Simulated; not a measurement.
# Trilayer T-CdI2: surface electronic structure, part 2 of 2

Wanted: the bands by layer, the work function or ionisation potential, and valence spectra of trilayer T-CdI2. Spin–orbit coupling is left out of the bands unless a step names it.

DFT, PBEsol, plane-wave PAW, default files, scalar-relativistic.

So far, gap on the path (eV): step 2 (layer-resolved bands, DOS and potential) 2.33; step 3 (band structure, field along the normal (V/Å) 0.05) 2.31.

### Step 4. Field of 0.1 V/Å

A field of 0.1 V/Å is put across the sheets, as a gate would, with the atoms held; the dipole correction keeps the images out.

File input.yaml:

```yaml
crystal:
  lattice:
    - [4.2440000002, 0.0, 0.0]
    - [-2.1220000001, 3.6754118138, 0.0]
    - [0.0, 0.0, 32.1365256]
  atoms:
    - { symbol: I, position: [0.3333333333, 0.6666666667, 0.752655919] }
    - { symbol: Cd, position: [0.0, 0.0, 0.7003761497] }
    - { symbol: I, position: [0.6666666667, 0.3333333333, 0.6483611291] }
    - { symbol: I, position: [0.3333333333, 0.6666666667, 0.5519090856] }
    - { symbol: Cd, position: [0.0, 0.0, 0.5] }
    - { symbol: I, position: [0.6666666667, 0.3333333333, 0.4480909144] }
    - { symbol: I, position: [0.3333333333, 0.6666666667, 0.3516388709] }
    - { symbol: Cd, position: [0.0, 0.0, 0.2996238503] }
    - { symbol: I, position: [0.6666666667, 0.3333333333, 0.247344081] }
kpoints:
  mp_grid: { grid: [6, 6, 1] }
  band_path:
    path:
      - [0.3333333333333, 0.3333333333333, 0.0]
      - [0.0, 0.0, 0.0]
      - [0.5, 0.0, 0.0]
      - [0.3333333333333, 0.3333333333333, 0.0]
    npoints: 16
scf:
  occupations: { method: fermi_dirac, width: 0.02 }
  n_extra_bands: 17
hamiltonian:
  xc: pbesol
  pseudopotentials: { kind: paw }
output:
  forces: true
  write_potential: true
  volumetric_format: []
  fatbands: true
efield:
  axis: 3
  dipole_correction: true
  amplitude: 0.1
```

Launch:

```console
> dft run input.yaml --threads 4 --pin off --max-ram 11264MiB --backend cpu --events-out ev --progress --plain --runs-dir out
```

The job ended after 81 s (4 threads of Arm Neoverse V2, shared host; peak memory 2 GiB).

This step gave:

```yaml
free_energy: -69150.8904 eV
fermi_energy: 2.880 eV
gap_on_the_k_mesh: 2.274 eV
gap_on_the_path: 2.250 eV
least_direct_gap_on_the_path: 2.399 eV
valence_top_on_path: 0.0244 eV
dipole_of_the_cell_along_the_normal: 0.138 e*A
```

Electronic bands along the path, in eV, zero at the valence-band maximum; v1 is the highest filled band, c1 the lowest empty one:

| point | v4 | v3 | v2 | v1 | c1 | c2 | c3 |
| --- | --- | --- | --- | --- | --- | --- | --- |
| K | -0.68 | -0.67 | -0.26 | -0.24 | 2.64 | 3.06 | 3.50 |
| halfway | -0.69 | -0.49 | -0.19 | -0.04 | 3.16 | 3.26 | 3.41 |
| Γ | -0.17 | -0.17 | -0.02 | -0.02 | 2.48 | 2.96 | 3.47 |
| halfway | -0.42 | -0.22 | -0.09 | -0.03 | 2.84 | 3.15 | 3.45 |
| M | -0.56 | -0.42 | -0.34 | -0.12 | 2.27 | 2.42 | 2.62 |
| halfway | -0.67 | -0.59 | -0.33 | -0.22 | 2.69 | 2.86 | 3.02 |
| K | -0.68 | -0.67 | -0.26 | -0.24 | 2.64 | 3.06 | 3.50 |

The two runs compared:

| quantity | this run | base run | difference |
| --- | --- | --- | --- |
| gap on the path (eV) | 2.2497 | 2.3280 | -0.0783 |
| gap on the k-mesh (eV) | 2.2741 | 2.3913 | -0.117 |

The two runs differ clearly in the gap on the k-mesh: 2.27 eV against 2.39 eV.

### Step 5. Field of 0.2 V/Å

A field of 0.2 V/Å is put across the sheets, as a gate would, with the atoms held; the dipole correction keeps the images out.

input.yaml: that of step 4 with these lines changed.

```diff
@@ -38,2 +38,2 @@
   dipole_correction: true
-  amplitude: 0.1
+  amplitude: 0.2
```

Wall time 92 s (4 threads); peak memory 2 GiB; 6.1 min of CPU time.

Numbers from this step:

```
free energy                         : -69150.9111 eV
Fermi energy                        : 2.877 eV
gap on the k-mesh                   : 2.078 eV
gap on the path                     : 2.070 eV
least direct gap on the path        : 2.219 eV
valence top on path                 : 0.0074 eV
dipole of the cell along the normal : 0.276 e*A
```

Electronic bands along the path, in eV, zero at the valence-band maximum; v1 is the highest filled band, c1 the lowest empty one:

| point | v4 | v3 | v2 | v1 | c1 | c2 | c3 | c4 |
| --- | --- | --- | --- | --- | --- | --- | --- | --- |
| K | -0.79 | -0.76 | -0.32 | -0.28 | 2.50 | 2.96 | 3.44 | 5.46 |
| halfway | -0.72 | -0.52 | -0.30 | -0.08 | 2.96 | 3.16 | 3.42 | 5.25 |
| Γ | -0.25 | -0.25 | -0.01 | -0.01 | 2.34 | 2.87 | 3.40 | 3.92 |
| halfway | -0.55 | -0.32 | -0.15 | -0.04 | 2.68 | 3.05 | 3.41 | 4.68 |
| M | -0.68 | -0.45 | -0.42 | -0.14 | 2.08 | 2.35 | 2.60 | 4.55 |
| halfway | -0.77 | -0.68 | -0.39 | -0.26 | 2.50 | 2.76 | 3.01 | 5.20 |
| K | -0.79 | -0.76 | -0.32 | -0.28 | 2.50 | 2.96 | 3.44 | 5.46 |

The two runs compared:

| quantity | this run | base run | difference |
| --- | --- | --- | --- |
| gap on the path (eV) | 2.0703 | 2.3280 | -0.258 |
| gap on the k-mesh (eV) | 2.0776 | 2.3913 | -0.314 |

The two runs differ clearly in the gap on the k-mesh: 2.08 eV against 2.39 eV.

### Step 6. Field of 0.3 V/Å

A field of 0.3 V/Å is put across the sheets, as a gate would, with the atoms held; the dipole correction keeps the images out.

input.yaml: that of step 5 with these lines changed.

```diff
@@ -38,2 +38,2 @@
   dipole_correction: true
-  amplitude: 0.2
+  amplitude: 0.3
```

The job ended after 97 s (4 threads; peak memory 2 GiB).

This step gave:

```yaml
free_energy: -69150.9456 eV
fermi_energy: 2.878 eV
gap_on_the_k_mesh: 1.863 eV
gap_on_the_path: 1.853 eV
least_direct_gap_on_the_path: 2.017 eV
valence_top_on_path: 0.0098 eV
dipole_of_the_cell_along_the_normal: 0.414 e*A
```

The electronic bands at the labelled points (eV, zero at the valence-band maximum; v1 is the highest filled band, c1 the lowest empty one):

| point | v4 | v3 | v2 | v1 | c1 | c2 | c3 | c4 |
| --- | --- | --- | --- | --- | --- | --- | --- | --- |
| K | -0.91 | -0.86 | -0.38 | -0.32 | 2.33 | 2.85 | 3.40 | 5.28 |
| halfway | -0.73 | -0.58 | -0.40 | -0.11 | 2.74 | 3.05 | 3.42 | 4.92 |
| Γ | -0.30 | -0.30 | 0.00 | 0.00 | 2.16 | 2.77 | 3.34 | 3.71 |
| halfway | -0.66 | -0.43 | -0.20 | -0.04 | 2.50 | 2.93 | 3.38 | 4.44 |
| M | -0.79 | -0.56 | -0.42 | -0.15 | 1.86 | 2.25 | 2.58 | 4.34 |
| halfway | -0.87 | -0.78 | -0.43 | -0.29 | 2.29 | 2.65 | 3.00 | 5.01 |
| K | -0.91 | -0.86 | -0.38 | -0.32 | 2.33 | 2.85 | 3.40 | 5.28 |

The two runs compared:

| quantity | this run | base run | difference |
| --- | --- | --- | --- |
| gap on the path (eV) | 1.8534 | 2.3280 | -0.475 |
| gap on the k-mesh (eV) | 1.8632 | 2.3913 | -0.528 |

The two runs differ clearly in the gap on the k-mesh: 1.86 eV against 2.39 eV.

### Step 7. Field of 0.4 V/Å

A field of 0.4 V/Å is put across the sheets, as a gate would, with the atoms held; the dipole correction keeps the images out.

input.yaml: that of step 6 with these lines changed.

```diff
@@ -38,2 +38,2 @@
   dipole_correction: true
-  amplitude: 0.3
+  amplitude: 0.4
```

The job ended after 97 s (4 threads; peak memory 2 GiB).

This step gave:

* free energy: -69150.9939 eV
* Fermi energy: 2.879 eV
* gap on the k-mesh: 1.637 eV
* gap on the path: 1.631 eV
* least direct gap on the path: 1.806 eV
* valence top on path: 0.0062 eV
* dipole of the cell along the normal: 0.552 e*A

Electronic bands along the path, in eV, zero at the valence-band maximum; v1 is the highest filled band, c1 the lowest empty one:

| point | v4 | v3 | v2 | v1 | c1 | c2 | c3 | c4 |
| --- | --- | --- | --- | --- | --- | --- | --- | --- |
| K | -1.04 | -0.97 | -0.43 | -0.35 | 2.14 | 2.73 | 3.36 | 5.07 |
| halfway | -0.76 | -0.68 | -0.46 | -0.14 | 2.51 | 2.93 | 3.41 | 4.55 |
| Γ | -0.34 | -0.34 | 0.00 | 0.00 | 1.96 | 2.66 | 3.28 | 3.49 |
| halfway | -0.77 | -0.55 | -0.26 | -0.06 | 2.29 | 2.81 | 3.35 | 4.16 |
| M | -0.91 | -0.68 | -0.43 | -0.17 | 1.64 | 2.13 | 2.56 | 4.11 |
| halfway | -0.98 | -0.89 | -0.47 | -0.32 | 2.06 | 2.53 | 2.99 | 4.80 |
| K | -1.04 | -0.97 | -0.43 | -0.35 | 2.14 | 2.73 | 3.36 | 5.07 |

Side by side:

| quantity | this run | base run | difference |
| --- | --- | --- | --- |
| gap on the path (eV) | 1.6307 | 2.3280 | -0.697 |
| gap on the k-mesh (eV) | 1.6368 | 2.3913 | -0.755 |

The two runs differ clearly in the gap on the k-mesh: 1.64 eV against 2.39 eV.

### Step 8. Summary of results

- ionisation potential: 6.21 eV
- electron affinity (Kohn–Sham): 3.89 eV
- Cd 4d centre of the filled part above −10 eV, from the plotted curve, middle: -7.31 eV

What this shows: The valence top of trilayer T-CdI2 lies 6.21 eV below the vacuum and the lowest empty level 3.89 eV. The gap on the path is indirect, from a point between K and Γ to a point between Γ and M. At 21.2 eV the valence spectrum has its highest listed peaks within 10.1 eV at 0.5 eV (I 5p), 3.7 eV (I 5p) and 7.4 eV (Cd 4d). At 1486.7 eV the valence spectrum has its highest listed peak within 13 eV at 7.4 eV (Cd 4d). The shell named is the one with most of the intensity, cross sections included, not always the one with most states there. In the main run, from 1486.7 eV towards hard X-rays the I 5s share grows by 22 points, as its cross section falls more slowly with photon energy than those of the shells it gains on. With a field of 0.4 V/Å along the normal, the gap on the path moves from 2.33 to 1.63 eV. The in-plane lattice is the parent's, not this functional's own, and band edges are sensitive to such strain. Where the k-mesh misses a band edge that the path finds, ionisation potential and affinity are moved to the path's edges (step: bands). Semilocal functionals put filled localised shells such as Cd 4d too near the top of the filled states. Spin–orbit coupling is left out, which matters for the heavy atoms here. The affinity uses the Kohn–Sham gap, which is too small, so the true affinity is lower and the true ionisation potential usually higher.

[Logs are printed without paths, hosts, clocks, repeated set-up lines and the standing remarks that a program may print on its own settings, such as how far it seeks lower states.]

[Hosts, paths, dates, database ids (printed as entryN), source tags and the programs' standing remarks are cut or masked in the printed files.]

[Maps of the electrostatic potential energy from the program leave out the sawtooth potential of an applied field or a dipole correction, so their vacuum need not be flat; work functions include it.]
